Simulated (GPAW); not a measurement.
# Dielectric function and optical constants of Li2O, part 2 of 2

Wanted: where Li2O starts to absorb, how strongly, and its refractive index.

GPAW 26.7.0; DFT, PBE, plane-wave PAW (GPAW data sets), scalar-relativistic, RPA, optical limit.

So far. Step 2 (Ground state): There is a gap, 4.96 eV on this mesh (points off the mesh can give less), so no carriers' term is needed.

**4. Dielectric function, RPA (continued)**

Values under the direct gap are tails of Lorentzian lines. The Im ε, E ∥ x by photon energy; read off at these points:

```csv
photon energy (eV),"Im ε, E ∥ x"
0.00,0
0.50,0.00403
1.00,0.00827
1.50,0.0130
2.00,0.0184
2.50,0.0252
3.00,0.0339
3.50,0.0462
4.00,0.0651
4.50,0.0991
5.00,0.189
5.50,0.589
6.00,1.07
6.50,1.93
7.00,3.23
7.38,3.54
7.50,3.42
8.00,3.10
8.50,3.07
9.00,2.41
9.50,0.962
10.00,0.512
10.50,0.836
11.00,1.86
11.50,2.01
12.00,1.89
12.50,1.95
13.00,2.58
13.34,2.83
13.50,2.63
14.00,2.46
14.50,1.85
15.00,1.49
15.50,1.16
16.00,1.05
16.50,0.817
17.00,0.851
17.50,0.783
18.00,0.911
18.50,0.678
19.00,0.727
19.50,0.725
20.00,0.551
20.50,0.453
21.00,0.441
21.50,0.285
```

Re ε, E ∥ x against photon energy:

photon energy (eV), Re ε, E ∥ x and a bar from the least value:
```
        0       2.68 ###################
        1       2.70 ###################
        2       2.76 ####################
        3       2.89 ####################
        4       3.12 ######################
        5       3.64 ##########################
        6       4.28 ##############################
        7       3.52 #########################
        8       1.99 ##############
        9       0.23 ##
       10       1.38 ##########
       11       2.29 ################
       12       1.61 ############
       13       1.50 ###########
       14       0.42 ####
       15      -0.11 
       16       0.11 #
       17       0.37 ###
       18       0.43 ####
       19       0.40 ###
       20       0.28 ###
       21       0.40 ###
```

The loss function −Im 1/ε at q → 0, E ∥ x has structure finer than the step of the table below, so its rows give means over 1 eV, whole bins alone (the curve runs from 0 to 21.9 eV). Peaks (eV: height): 9.5: 0.868, 16.5: 1.16, 18.5: 1.23, 20.2: 1.47.

Values under the direct gap are tails of Lorentzian lines. Table of loss function −Im 1/ε at q → 0, E ∥ x by energy loss; means over each step:

energy loss (eV), loss function −Im 1/ε at q → 0, E ∥ x and a bar:
```
        1       0.00 
        2       0.00 
        3       0.00 
        4       0.01 
        5       0.02 
        6       0.05 #
        7       0.13 ###
        8       0.23 #####
        9       0.47 ###########
       10       0.35 ########
       11       0.21 #####
       12       0.29 #######
       13       0.29 #######
       14       0.42 ##########
       15       0.69 ################
       16       0.98 ######################
       17       1.02 #######################
       18       0.99 ######################
       19       1.08 ########################
       20       1.33 ##############################
       21       1.27 #############################
```

The refractive index n and extinction k by photon energy:

```csv
photon energy (eV),n,k
0,1.64,0
1,1.64,0.00252
2,1.66,0.00554
3,1.70,0.00998
4,1.77,0.0184
5,1.91,0.0495
6,2.09,0.256
7,2.04,0.793
8,1.69,0.921
9,1.15,1.05
10,1.19,0.215
11,1.62,0.574
12,1.43,0.661
13,1.50,0.861
14,1.21,1.02
15,0.833,0.896
16,0.763,0.689
17,0.806,0.528
18,0.846,0.539
19,0.785,0.463
20,0.672,0.410
21,0.706,0.312
```

Values under the direct gap are tails of Lorentzian lines. Table of Im ε, E ∥ x by photon energy; read off at these points:

| photon energy (eV) | without local fields | with local fields |
| --- | --- | --- |
| 0.00 | 0 | 0 |
| 0.50 | 0.00462 | 0.00403 |
| 1.00 | 0.00949 | 0.00827 |
| 1.50 | 0.0149 | 0.0130 |
| 2.00 | 0.0212 | 0.0184 |
| 2.50 | 0.0289 | 0.0252 |
| 3.00 | 0.0390 | 0.0339 |
| 3.50 | 0.0531 | 0.0462 |
| 4.00 | 0.0749 | 0.0651 |
| 4.50 | 0.114 | 0.0991 |
| 5.00 | 0.215 | 0.189 |
| 5.50 | 0.655 | 0.589 |
| 6.00 | 1.22 | 1.07 |
| 6.50 | 2.37 | 1.93 |
| 7.00 | 3.88 | 3.23 |
| 7.38 | 4.17 | 3.54 |
| 7.50 | 3.91 | 3.42 |
| 8.00 | 3.56 | 3.10 |
| 8.50 | 3.33 | 3.07 |
| 9.00 | 2.24 | 2.41 |
| 9.50 | 0.892 | 0.962 |
| 10.00 | 0.536 | 0.512 |
| 10.50 | 0.977 | 0.836 |
| 11.00 | 2.22 | 1.86 |
| 11.50 | 2.38 | 2.01 |
| 12.00 | 2.40 | 1.89 |
| 12.50 | 2.80 | 1.95 |
| 13.00 | 3.50 | 2.58 |
| 13.17 | 3.56 | 2.74 |
| 13.34 | 3.36 | 2.83 |
| 13.50 | 2.95 | 2.63 |
| 14.00 | 2.59 | 2.46 |
| 14.50 | 1.78 | 1.85 |
| 15.00 | 1.45 | 1.49 |
| 15.50 | 1.17 | 1.16 |
| 16.00 | 1.06 | 1.05 |
| 16.50 | 0.843 | 0.817 |
| 17.00 | 0.904 | 0.851 |
| 17.50 | 0.837 | 0.783 |
| 18.00 | 0.938 | 0.911 |
| 18.50 | 0.664 | 0.678 |
| 19.00 | 0.730 | 0.727 |
| 19.50 | 0.705 | 0.725 |
| 20.00 | 0.513 | 0.551 |
| 20.50 | 0.440 | 0.453 |
| 21.00 | 0.421 | 0.441 |
| 21.50 | 0.273 | 0.285 |

From ε follow the optical constants at some laser and lamp lines:

```
wavelength (nm)     n      k  R (%)     1/α
           1064  1.64  0.003    5.9   29 µm
            633  1.66  0.005    6.2  9.3 µm
            532  1.67  0.007    6.3  6.2 µm
            405  1.70  0.010    6.8  3.1 µm
            365  1.72  0.013    7.0  2.3 µm
            248  1.91  0.049    9.8  399 nm
            193  2.19  0.388   15.2   40 nm
```

Below the direct gap, k and the depth come from the tails of the Lorentzian lines, not from transitions.

Rows near the edge hang on the gap, which this functional as a rule makes too small, and phonon-assisted absorption is left out.

**5. Summary of results**

```
electronic dielectric constant ε∞, mean over x, y and z (by symmetry where fewer were run) (RPA) : 2.68
main peak of Im epsilon, first axis                                                              : 7.40 eV
```

**Reading.** At this level (PBE, RPA) Li2O has ε∞ = 2.68 and n = 1.64 at 1550 nm, and Im ε peaks at 7.4 eV. On the mesh the gap is 4.96 eV and the least direct gap 5.26 eV, so on this mesh the band edges lie at different points. Local fields change the static value along x from 2.88 to 2.68 (-7 %). Distinct maxima of Im ε, read by a parabola through the highest points, lie at 7.40 eV (3.5), 11.54 eV (2.0), 13.31 eV (2.8) and 18.04 eV (0.92). Excitons and phonon-assisted transitions are missing; PBE gaps are as a rule too small, which pulls the onset down and ε∞ up. The sum runs over mesh points, so small or evenly spaced maxima can still be ripples of the mesh. In this version of GPAW the matrix elements of the optical limit are incomplete, which can lower ε − 1 by up to a tenth where first-row anions or d states rule, and shift it by more in d metals.

What the underlying runs cost (GPAW, PBE, Li2O, 3 atoms, cutoff 500 eV), all on 1 thread of Arm Neoverse V2, shared host:

| run | k-mesh | local-field cutoff | wall time |
| --- | --- | --- | --- |
| SCF | 8×8×8 | – | 4.2 s |
| states at fixed density | 12×12×12 | – | 16 s |
| dielectric function | 12×12×12 | 60 eV | 3.3 s |

Each time is that of one step. Some steps read the files of earlier runs, which need not all be listed here.

[Machine, clock and banner lines and Python warnings are left out of the logs.]

[Logs are printed without paths, hosts, clocks, repeated set-up lines and the standing remarks that a program may print on its own settings, such as how far it seeks lower states.]

[Hosts, paths, dates, database ids (printed as entryN), source tags and the programs' standing remarks are cut or masked in the printed files.]
